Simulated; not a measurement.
**Charge state −1 of Si_Zn in ZnO (P6_3mc)**

Wanted: the geometry of Si_Zn at charge −1 in ZnO (P6_3mc), and the states that it brings. We take a cell of 72 host atoms with 1 Zn taken out and 1 Si put in.

Program: an electronic-structure code. Level of theory: plane-wave PAW DFT, r2SCAN; relaxation and single points of a defect supercell at fixed charge in a uniform background. Results are calculated unless marked as measured.

### 1. Starting point

The cell holds 72 atoms: 35 Zn, 36 O and 1 Si. Its edges and angles: a = 9.705 Å, b = 9.705 Å, c = 10.424 Å, α = 90.0°, β = 90.0°, γ = 120.0°. It derives from ZnO (space group P6_3mc). Nearest the centre at fractional (0.444, 0.556, 0.500): Si38 at 0.00 Å, O11 at 1.97 Å, O43 at 1.97 Å, O35 at 1.97 Å, O40 at 1.98 Å, Zn41 at 3.21 Å, Zn9 at 3.21 Å, Zn13 at 3.21 Å. The cell carries charge −1.

Screening for the image-charge correction: ε∞ = (5.30, 5.30, 5.34), ε0 = (10.07, 10.07, 10.93), from a response run on this crystal (DFPT, PBEsol) at that run's own cell.

The cell's shortest repeat is 9.7 Å.

The run is spin-polarised, with the moment locked to 1 μB.

### 2. Relaxation, r2SCAN

Random displacements of about 0.05 Å break the site symmetry at the start, so that the relaxation can reach a distorted minimum if there is one. Forces are taken at one point at (¼, ¼, ¼). The cell holds 1 electron more than the neutral one, with a uniform background that keeps it neutral on the whole. The electron count is odd, so at least one spin is unpaired; this run locks the moment at 1 μB.

Input file qm1_M1.relax/input.yaml:

```yaml
crystal:
  lattice:
    - [9.70468648, 0.0, 0.0]
    - [-4.85234324, 8.40450503, 0.0]
    - [0.0, 0.0, 10.424417]
  atoms:
    - { symbol: Zn, position: [0.22222222, 0.11111111, 0.25020876] }
    - { symbol: Zn, position: [0.11111111, 0.22222222, 0.00020876] }
    - { symbol: O, position: [0.22222222, 0.11111111, 0.43994624] }
    - { symbol: O, position: [0.11111111, 0.22222222, 0.18994624] }
    - { symbol: Zn, position: [0.22222222, 0.11111111, 0.75020876] }
    - { symbol: Zn, position: [0.11111111, 0.22222222, 0.50020876] }
    - { symbol: O, position: [0.22222222, 0.11111111, 0.93994624] }
    - { symbol: O, position: [0.11111111, 0.22222222, 0.68994624] }
    - { symbol: Zn, position: [0.22222222, 0.44444444, 0.25020876] }
    - { symbol: Zn, position: [0.11111111, 0.55555556, 0.00020876] }
    - { symbol: O, position: [0.22222222, 0.44444444, 0.43994624] }
    - { symbol: O, position: [0.11111111, 0.55555556, 0.18994624] }
    - { symbol: Zn, position: [0.22222222, 0.44444444, 0.75020876] }
    - { symbol: Zn, position: [0.11111111, 0.55555556, 0.50020876] }
    - { symbol: O, position: [0.22222222, 0.44444444, 0.93994624] }
    - { symbol: O, position: [0.11111111, 0.55555556, 0.68994624] }
    - { symbol: Zn, position: [0.22222222, 0.77777778, 0.25020876] }
    - { symbol: Zn, position: [0.11111111, 0.88888889, 0.00020876] }
    - { symbol: O, position: [0.22222222, 0.77777778, 0.43994624] }
    - { symbol: O, position: [0.11111111, 0.88888889, 0.18994624] }
    - { symbol: Zn, position: [0.22222222, 0.77777778, 0.75020876] }
    - { symbol: Zn, position: [0.11111111, 0.88888889, 0.50020876] }
    - { symbol: O, position: [0.22222222, 0.77777778, 0.93994624] }
    - { symbol: O, position: [0.11111111, 0.88888889, 0.68994624] }
    - { symbol: Zn, position: [0.55555556, 0.11111111, 0.25020876] }
    - { symbol: Zn, position: [0.44444444, 0.22222222, 0.00020876] }
    - { symbol: O, position: [0.55555556, 0.11111111, 0.43994624] }
    - { symbol: O, position: [0.44444444, 0.22222222, 0.18994624] }
    - { symbol: Zn, position: [0.55555556, 0.11111111, 0.75020876] }
    - { symbol: Zn, position: [0.44444444, 0.22222222, 0.50020876] }
    - { symbol: O, position: [0.55555556, 0.11111111, 0.93994624] }
    - { symbol: O, position: [0.44444444, 0.22222222, 0.68994624] }
    - { symbol: Zn, position: [0.55555556, 0.44444444, 0.25020876] }
    - { symbol: Zn, position: [0.44444444, 0.55555556, 0.00020876] }
    - { symbol: O, position: [0.55555556, 0.44444444, 0.43994624] }
    - { symbol: O, position: [0.44444444, 0.55555556, 0.18994624] }
    - { symbol: Zn, position: [0.55555556, 0.44444444, 0.75020876] }
    - { symbol: Si, position: [0.44444444, 0.55555556, 0.50020876] }
    - { symbol: O, position: [0.55555556, 0.44444444, 0.93994624] }
    - { symbol: O, position: [0.44444444, 0.55555556, 0.68994624] }
    - { symbol: Zn, position: [0.55555556, 0.77777778, 0.25020876] }
    - { symbol: Zn, position: [0.44444444, 0.88888889, 0.00020876] }
    - { symbol: O, position: [0.55555556, 0.77777778, 0.43994624] }
    - { symbol: O, position: [0.44444444, 0.88888889, 0.18994624] }
    - { symbol: Zn, position: [0.55555556, 0.77777778, 0.75020876] }
    - { symbol: Zn, position: [0.44444444, 0.88888889, 0.50020876] }
    - { symbol: O, position: [0.55555556, 0.77777778, 0.93994624] }
    - { symbol: O, position: [0.44444444, 0.88888889, 0.68994624] }
    - { symbol: Zn, position: [0.88888889, 0.11111111, 0.25020876] }
    - { symbol: Zn, position: [0.77777778, 0.22222222, 0.00020876] }
    - { symbol: O, position: [0.88888889, 0.11111111, 0.43994624] }
    - { symbol: O, position: [0.77777778, 0.22222222, 0.18994624] }
    - { symbol: Zn, position: [0.88888889, 0.11111111, 0.75020876] }
    - { symbol: Zn, position: [0.77777778, 0.22222222, 0.50020876] }
    - { symbol: O, position: [0.88888889, 0.11111111, 0.93994624] }
    - { symbol: O, position: [0.77777778, 0.22222222, 0.68994624] }
    - { symbol: Zn, position: [0.88888889, 0.44444444, 0.25020876] }
    - { symbol: Zn, position: [0.77777778, 0.55555556, 0.00020876] }
    - { symbol: O, position: [0.88888889, 0.44444444, 0.43994624] }
    - { symbol: O, position: [0.77777778, 0.55555556, 0.18994624] }
    - { symbol: Zn, position: [0.88888889, 0.44444444, 0.75020876] }
    - { symbol: Zn, position: [0.77777778, 0.55555556, 0.50020876] }
    - { symbol: O, position: [0.88888889, 0.44444444, 0.93994624] }
    - { symbol: O, position: [0.77777778, 0.55555556, 0.68994624] }
    - { symbol: Zn, position: [0.88888889, 0.77777778, 0.25020876] }
    - { symbol: Zn, position: [0.77777778, 0.88888889, 0.00020876] }
    - { symbol: O, position: [0.88888889, 0.77777778, 0.43994624] }
    - { symbol: O, position: [0.77777778, 0.88888889, 0.18994624] }
    - { symbol: Zn, position: [0.88888889, 0.77777778, 0.75020876] }
    - { symbol: Zn, position: [0.77777778, 0.88888889, 0.50020876] }
    - { symbol: O, position: [0.88888889, 0.77777778, 0.93994624] }
    - { symbol: O, position: [0.77777778, 0.88888889, 0.68994624] }
  host:
    repeats: [3, 3, 2]
    atoms:
      - { symbol: Zn, position: [0.66666667, 0.33333333, 0.50041752] }
      - { symbol: Zn, position: [0.33333333, 0.66666667, 0.00041752] }
      - { symbol: O, position: [0.66666667, 0.33333333, 0.87989248] }
      - { symbol: O, position: [0.33333333, 0.66666667, 0.37989248] }
total_charge: -1
basis:
  ecutwfc: 500
  xc_grid: 2
hamiltonian:
  xc: r2scan
  pseudopotentials: { kind: paw, paw: { folder: soft_1 } }
kpoints:
  mp_grid: { grid: [1, 1, 1], shift: [0.25, 0.25, 0.25] }
magnetization:
  spin_polarized: true
  initial_magnetization: 1
  spin_locking: { lock_magnetization: hard }
scf:
  occupations: { method: fixed }
  max_iter: 100
output:
  forces: true
  charged_corrections:
    epsilon: [5.3, 5.3, 5.34]
    static_epsilon: [10.07, 10.07, 10.93]
    defect_position: [0.444444, 0.555556, 0.500209]
relax:
  f_tol: 0.02
  max_steps: 80
  random_displacement: { amplitude: 0.05, seed: 1214 }
checkpoint:
  write: "../qm1_M1.relax.run"
  compress: false
  write_wavefunctions: true
  write_every: 100000
```

The run is started by

```
$ dft run input.yaml --threads 4 --pin off --max-ram 15073MiB --backend cpu --events-out ev --progress --plain --runs-dir out
```

Numbers of over 12 decimals in the logs are rounded to 6 here.

The program printed:

```text
[... repeated set-up lines and file paths are left out, and long positions are rounded to six places ...]
Warning: This run holds its total moment fixed (magnetization.spin_locking.lock_magnetization: hard) and mixes its density by anderson or broyden (scf.mixing.algorithm, typed or taken by auto). [...]
Engine: dft, aarch64-unknown-linux-gnu
Pseudopotentials: kind: paw
Pseudopotential: Zn, paw, valence charge 12, recommended cutoff 500 eV (meta_gga), soft_1/Zn.paw
Pseudopotential: O, paw, valence charge 6, recommended cutoff 500 eV (meta_gga), soft_1/O.paw
Pseudopotential: Si, paw, valence charge 4, recommended cutoff 500 eV (meta_gga), soft_1/Si.paw
Functional definition: r2SCAN
  parameter k0 = 0.174
  parameter k1 = 0.065
  parameter a1 = 4.9479
  exchange = r2scan_x(k0 = k0, k1 = k1, a1 = a1)
  correlation = r2scan_c
Crystal: 72 atoms, lattice volume = 850.248 Å³
Basis set: ecut = 500 eV, 21561 PW (Γ), exchange–correlation on 144×144×160 points (8 copies of the dense FFT grid, shifted against one another)
Bands: 393, of which v1, the nominal top of the filled ones, is band 321 counted from 1 (320 counted from 0)
Symmetry: 1 space group operations
k-points: 1
Non-local potential: Zn, projectors of the file, l = 0: 2, l = 1: 2, l = 2: 3, l = 3: 1
Non-local potential: O, projectors of the file, l = 0: 2, l = 1: 2, l = 2: 1
Non-local potential: Si, projectors of the file, l = 0: 2, l = 1: 2, l = 2: 1
PAW form: soft (Blöchl's): semilocal exchange-correlation on the pseudo side does not see the compensation charge
PAW frozen core: Zn, regenerated for the run's functional (the file was generated under x = pbe(κ = 0.804, μ = 0.219515), c = pbe(β = 0.066725))
PAW frozen core: O, regenerated for the run's functional (the file was generated under x = pbe(κ = 0.804, μ = 0.219515), c = pbe(β = 0.066725))
PAW frozen core: Si, regenerated for the run's functional (the file was generated under x = pbe(κ = 0.804, μ = 0.219515), c = pbe(β = 0.066725))
PAW one-centre angular grid: Zn, 590 points (default); XC on 160 Gauss nodes
PAW one-centre angular grid: O, 302 points (default); XC on 160 Gauss nodes
PAW one-centre angular grid: Si, 302 points (default); XC on 160 Gauss nodes
Initial density: superposition of atomic densities (chi_scale 0.1, normalization cell, long waves kept (reshape's long-wave potential 0.26 eV rms))
Starting moments: Σ|m| = 1 μB on 72 of 72 sites
Initial wavefunctions: pseudopotential atomic-orbital guess
Functional: x = r2scan, c = r2scan; τ floored in thin density (d = 2e-4 eV/Å³)
SCF iter   1: F=—  HF=-137535.103479 eV  |F-HF|=—  |Δ(HF+E_count)|=         —  Δρ=5.99e-2 (↑5.74e-2 ↓5.99e-2)  dr2=6.99e1  dr2_τ=4.04e-1  dr2_m=1.81e-2  M=1.000 μB ∫|m|=1.009 μB  β_m=1.20  ethr=3.10e-3  ⟨swp⟩=5.0  Hψ=2866  notcnv=0  defer=140
preconditioner: auto → Resta (q_TF=auto, 2.603 Å⁻¹)  ε∞=5.7  [insulator: Δε(μ)=0.064 eV  Ē_g=14.848 eV  n_scr=242 (ndim 8)  ℏωp=32.2 eV  f_vac=0.000  ε∞_Penn≈5.7]
spin=Collinear: Resta preconditioning applied to the charge; magnetization (m = ρ↑ − ρ↓) channel mixes plain (no charge-response kernel on spin).
SCF iter   2: F=—  HF=-137521.301187 eV  |F-HF|=—  |Δ(HF+E_count)|=    1.38e1  Δρ=3.10e-2 (↑3.10e-2 ↓3.09e-2)  dr2=2.25e1  dr2_τ=8.56e-2  dr2_m=5.81e-3  M=1.000 μB ∫|m|=1.064 μB  β_m=1.20  ethr=3.10e-3  ⟨swp⟩=2.0  Hψ=1430  notcnv=0  defer=138  κ⁻¹=1.0e0(r=1)
SCF iter   3: F=—  HF=-137518.697142 eV  |F-HF|=—  |Δ(HF+E_count)|=    2.60e0  Δρ=8.83e-3 (↑8.70e-3 ↓8.83e-3)  dr2=2.47e0  dr2_τ=1.61e-2  dr2_m=3.07e-3  M=1.000 μB ∫|m|=1.148 μB  β_m=1.20  ethr=3.10e-3  ⟨swp⟩=3.0  Hψ=1229  notcnv=0  defer=141  κ⁻¹=2.0e-2(r=2)
SCF iter   4: F=—  HF=-137518.285986 eV  |F-HF|=—  |Δ(HF+E_count)|=   4.11e-1  Δρ=4.45e-3 (↑4.40e-3 ↓4.45e-3)  dr2=5.30e-1  dr2_τ=6.16e-3  dr2_m=2.19e-3  M=1.000 μB ∫|m|=1.138 μB  β_m=1.20  ethr=3.85e-4  ⟨swp⟩=2.0  Hψ=1508  notcnv=0  defer=138  κ⁻¹=8.0e-3(r=3)
SCF iter   5: F=—  HF=-137518.554843 eV  |F-HF|=—  |Δ(HF+E_count)|=   2.69e-1  Δρ=3.32e-3 (↑3.32e-3 ↓3.18e-3)  dr2=1.85e-1  dr2_τ=1.47e-3  dr2_m=5.22e-4  M=1.000 μB ∫|m|=1.134 μB  β_m=1.20  ethr=8.27e-5  ⟨swp⟩=2.5  Hψ=1296  notcnv=0  defer=141  κ⁻¹=1.3e-3(r=4)
SCF iter   6: F=—  HF=-137518.662184 eV  |F-HF|=—  |Δ(HF+E_count)|=   1.07e-1  Δρ=1.62e-3 (↑1.42e-3 ↓1.62e-3)  dr2=4.36e-2  dr2_τ=3.23e-4  dr2_m=5.82e-4  M=1.000 μB ∫|m|=1.122 μB  β_m=1.20  ethr=2.88e-5  ⟨swp⟩=2.5  Hψ=1262  notcnv=0  defer=141  κ⁻¹=4.5e-4(r=5)
SCF iter   7: F=—  HF=-137518.659842 eV  |F-HF|=—  |Δ(HF+E_count)|=   2.34e-3  Δρ=6.47e-4 (↑6.47e-4 ↓6.23e-4)  dr2=9.38e-3  dr2_τ=6.24e-5  dr2_m=1.48e-4  M=1.000 μB ∫|m|=1.126 μB  β_m=1.20  ethr=6.80e-6  ⟨swp⟩=2.0  Hψ=1225  notcnv=0  defer=141  κ⁻¹=1.7e-4(r=6)
SCF iter   8: F=—  HF=-137518.655610 eV  |F-HF|=—  |Δ(HF+E_count)|=   4.23e-3  Δρ=2.95e-4 (↑2.95e-4 ↓2.94e-4)  dr2=1.84e-3  dr2_τ=1.70e-5  dr2_m=1.12e-5  M=1.000 μB ∫|m|=1.131 μB  β_m=1.20  ethr=1.46e-6  ⟨swp⟩=2.0  Hψ=1395  notcnv=0  defer=141  κ⁻¹=1.8e-5(r=7)
SCF iter   9: F=—  HF=-137518.658149 eV  |F-HF|=—  |Δ(HF+E_count)|=   2.54e-3  Δρ=2.08e-4 (↑2.02e-4 ↓2.08e-4)  dr2=5.69e-4  dr2_τ=4.72e-6  dr2_m=5.00e-6  M=1.000 μB ∫|m|=1.129 μB  β_m=1.20  ethr=2.86e-7  ⟨swp⟩=2.0  Hψ=1296  notcnv=0  defer=141  κ⁻¹=7.4e-6(r=8)
[...]
relax step   9: F+E_penalty+E_count = -137522.06893895 eV  Δ(F+E_penalty+E_count) = -8.493e-4 eV  max|allowed force component| = 1.014e-2 eV/Å  Δτ_max = 0.0040 Å  (9 SCF iters, accepted)
NSCF: frozen V_eff on 1 k-points
the band table was solved once a step of the walk had ended and its energy, with any forces and stress, was formed, with the checks that follow a solve (3040 applications of the Hamiltonian). They found nothing against the state; [...]
iter 1 solved again at ethr=2.94e-12 eV; its pass at ethr=3.10e-3 eV (dr2=1.88e-8 eV) is discarded
SCF iter   1: F=—  HF=-137522.068939 eV  |F-HF|=—  |Δ(HF+E_count)|=         —  Δρ=9.31e-7 (↑9.31e-7 ↓7.35e-7)  dr2=1.89e-8  dr2_τ=1.12e-10  dr2_m=5.82e-10  M=1.000 μB ∫|m|=1.093 μB  β_m=1.20  ethr=2.94e-12  ⟨swp⟩=2.5  Hψ=2760  notcnv=0
SCF iter   2: F=-137522.068939 eV  HF=-137522.068939 eV  |F-HF|=6.40e-10  |Δ(HF+E_count)|=   3.67e-9  Δρ=6.13e-7 (↑6.13e-7 ↓5.87e-7)  dr2=1.25e-8  dr2_τ=4.64e-11  dr2_m=2.10e-11  M=1.000 μB ∫|m|=1.093 μB  ethr=2.94e-12  ⟨swp⟩=2.0  Hψ=1435  notcnv=0
SCF 10 converged in 2 iterations: F = -137522.068939 eV  dr2 = 1.25e-8
NSCF: frozen V_eff on 1 k-points
the band table was solved once a step of the walk had ended and its energy, with any forces and stress, was formed, with the checks that follow a solve (2224 applications of the Hamiltonian). They found nothing against the state; [...]
SCF converged after 2 iterations
Stability not checked: this state was not tested for a lower state beside it, because the mixer in use, unlike msr1, does not test its closes by its own steps (another_mixer; see scf.mixing.algorithm and scf.lower_state_search)
Magnetization: 1.0000 μB (321.0000 up, 320.0000 down)
Absolute magnetization: 1.1077 μB (∫|ρ↑−ρ↓|, with the PAW one-centre terms)
Spin contamination: 0.0008 ħ² per cell (⟨S²⟩ above its minimum at these occupations)
Per-site moments (μB) at R_I (Å): [(3.988704905073768e-6, 0.808482), (0.00115411, 0.810996), (0.010050, 0.803811), [... 69 left out ...]
Free energy (F): -137522.068939 eV
Harris-Foulkes:  -137522.068939 eV  (|F-HF|=6.40e-10)
Internal energy: -137522.068939 eV  (E = F + TS)
E sigma→0 (E₀):  -137522.068939 eV
Fermi energy:    10.130910 (↑ 10.130910, ↓ 9.397145) eV
--- Per-component energies (eV) ---
  E_band       = 810.008051
  E_kinetic    = 11264.280272
  E_local      = -78589.751085  (includes V_loc(G=0)·N_el)
  E_nonlocal   = 30996.852829
  E_hartree    = 29671.879630
  E_xc         = -5042.233992
  E_vxc        = -5507.078581  (∫ρ·V_xc dr)
  E_paw        = -73602.697426  (= ΣΔE_a)
  E_vpaw       = -17022.296897  (= ΣTr[D̂ρ^β])
  E_aug_tail   = 0.011758  (compensation charges beyond the density's cutoff)
  E_vtau       = 324.230475  (kinetic-family band-sum trace: ∫τ·v_τ [+ j·A + Jᵃ·Aᵃ] dr)
  E_ewald      = -52212.793021
  E_core_change = -7.617904  (= ΣΔE_core)
  E_smearing   = -0.000000  (= −TS)
  E_closure    = 0.000000  (closes the sum)
  E_deformation_potential = -14.148128  (in the stress; not in F)
  Σ components = -137522.068939   (vs F -137522.068939, Δ=0.00e0)
--- Forces (eV/Å), atoms counted from 1 ---
  atom   1  Zn     0.00284172    -0.00009660     0.00266306
  atom   2  Zn    -0.00101185    -0.00036189     0.00229081
  [... 6 atoms left out ...]
  atom   9  Zn    -0.00171742     0.00135680    -0.00224855
  [... 1 atom left out ...]
  atom  11  O      0.00416602    -0.00707780     0.00074657
  [... 1 atom left out ...]
  atom  13  Zn    -0.00585747    -0.00537980     0.00196716
  [... 19 atoms left out ...]
  atom  33  Zn     0.00210191    -0.00196072     0.00747345
  [... 1 atom left out ...]
  atom  35  O     -0.00369341     0.00289806    -0.00924783
  [... 2 atoms left out ...]
  atom  38  Si    -0.00759660    -0.00175763    -0.00068354
  [... 1 atom left out ...]
  atom  40  O     -0.00390164     0.00233463     0.00293060
  atom  41  Zn    -0.00048966     0.00374411    -0.00055863
  [... 1 atom left out ...]
  atom  43  O      0.00914722     0.00301072     0.00176867
  [... 1 atom left out ...]
  atom  45  Zn     0.00175603     0.01014792     0.00415461
  [... 27 atoms left out ...]
  max |Σ_I F_I| component: 1.84e-3 eV/Å
--- Charged-cell corrections in eV (Makov–Payne, q = -1.000 e, ε = [10.070, 10.070, 10.930]) ---
  F (periodic)     = -137522.068939  (uncorrected; the corrections below are reported, never added to it)
  E_corr1          = +0.209311  (monopole, q²α_M/2ε̄L, of the cell on which ε is isotropic)
  F Makov-Payne    = -137521.859628  (F + E_corr1; no measured alignment; for a localised charge, not one spread in a band: unchecked)
  no potential alignment in this run, which stands beside a crystal: run the host's input off dft write-host-input, and read the two finished runs by dft place-levels (neither reads a slab, a wire or a sheet, whose cell leaves a vacuum)
--- Band table (eV) ---
  k-point 0 ↑: bands = ["-14.0239", "-12.8628", "-12.8238", "-12.8185", [... 385 left out ...] "17.5774", "17.7219", "17.7488", "17.7973"]
  k-point 0 ↓: bands = ["-14.0008", "-12.8438", "-12.7938", "-12.7892", [... 385 left out ...] "17.6122", "17.7530", "17.7801", "17.8260"]
--- Relaxed structure (9 steps of the walk, 7 accepted, 0 SCFs on fresh bases) ---
  F+E_penalty+E_count = -137522.06893895 eV   max|allowed force component| = 1.014e-2 eV/Å
  atoms:
    - { symbol: Zn, position: [0.221532, 0.110674, 0.249670] }
    - { symbol: Zn, position: [0.110592, 0.222289, 0.000542] }
    [... 6 atoms left out ...]
    - { symbol: Zn, position: [0.222292, 0.445202, 0.246556] }
    [... 1 atom left out ...]
    - { symbol: O, position: [0.260152, 0.460763, 0.448349] }
    [... 1 atom left out ...]
    - { symbol: Zn, position: [0.216744, 0.442359, 0.749506] }
    [... 19 atoms left out ...]
    - { symbol: Zn, position: [0.555222, 0.445394, 0.246184] }
    [... 1 atom left out ...]
    - { symbol: O, position: [0.539823, 0.460657, 0.449473] }
    [... 2 atoms left out ...]
    - { symbol: Si, position: [0.445902, 0.553784, 0.501162] }
    [... 1 atom left out ...]
    - { symbol: O, position: [0.445566, 0.553661, 0.660565] }
    - { symbol: Zn, position: [0.554683, 0.777755, 0.246956] }
    [... 1 atom left out ...]
    - { symbol: O, position: [0.538952, 0.739899, 0.449206] }
    [... 1 atom left out ...]
    - { symbol: Zn, position: [0.556591, 0.782297, 0.748973] }
    [... 27 atoms left out ...]
```

The job ended after 13 min (4 threads of Arm Neoverse V1, shared host; peak memory 5 GiB).

Relaxation path:

| step | energy less that of the first step (eV) | largest force component (eV/Å) |
| --- | --- | --- |
| 1 | 0.0000 | 1.7938 |
| 2 | -0.9612 | 2.0476 |
| 3 | -2.9744 | 1.8265 |
| 4 | -2.9571 | 2.7759 |
| 5 | -3.3532 | 0.5782 |
| 6 | -3.3381 | 0.5842 |
| 7 | -3.4038 | 0.0820 |
| 8 | -3.4088 | 0.0543 |
| 9 | -3.4097 | 0.0101 |

Relaxation steps 4, 6 were tried and not accepted.

The atoms that moved most (Å, from the sites as typed, ahead of the random displacement, the mean shift of all atoms taken out):

| atom | dx | dy | dz | length |
| --- | --- | --- | --- | --- |
| O43 | 0.023 | -0.318 | 0.098 | 0.333 |
| O11 | 0.289 | 0.138 | 0.089 | 0.333 |
| O40 | 0.021 | -0.015 | -0.305 | 0.306 |
| O35 | -0.231 | 0.137 | 0.101 | 0.287 |
| Zn62 | 0.033 | 0.030 | 0.023 | 0.050 |
| Zn13 | -0.042 | -0.017 | -0.006 | 0.046 |
| Zn30 | -0.009 | -0.037 | 0.020 | 0.043 |
| Zn37 | 0.032 | -0.018 | 0.021 | 0.042 |

The largest force component ends at 0.0101 eV/Å, within the tolerance of 0.02 eV/Å. The energy fell by 3.41 eV, counted from the randomly displaced start.

Neighbours of Si38 at the end:

| atom | distance (Å) |
| --- | --- |
| O43 | 1.655 |
| O11 | 1.655 |
| O40 | 1.662 |
| O35 | 1.662 |
| Zn45 | 3.219 |
| Zn37 | 3.219 |
| Zn13 | 3.227 |
| Zn33 | 3.227 |
| Zn30 | 3.239 |
| Zn62 | 3.245 |
| O36 | 3.247 |
| Zn41 | 3.251 |
| Zn9 | 3.252 |
| Zn6 | 3.257 |
| Zn70 | 3.260 |
| Zn46 | 3.275 |

[end of part 1 of 2]

[Logs are printed without paths, hosts, clocks, repeated set-up lines and the standing remarks that a program may print on its own settings, such as how far it seeks lower states.]

[Hosts, paths, dates, database ids (printed as entryN), source tags and the programs' standing remarks are cut or masked in the printed files.]

[A defect's name tells the site on which it was built; relaxed atoms can leave that site.]

[For some hosts the program warned that the k-mesh of the response run may be too coarse for force constants and the static dielectric constant; such warnings are not shown here.]
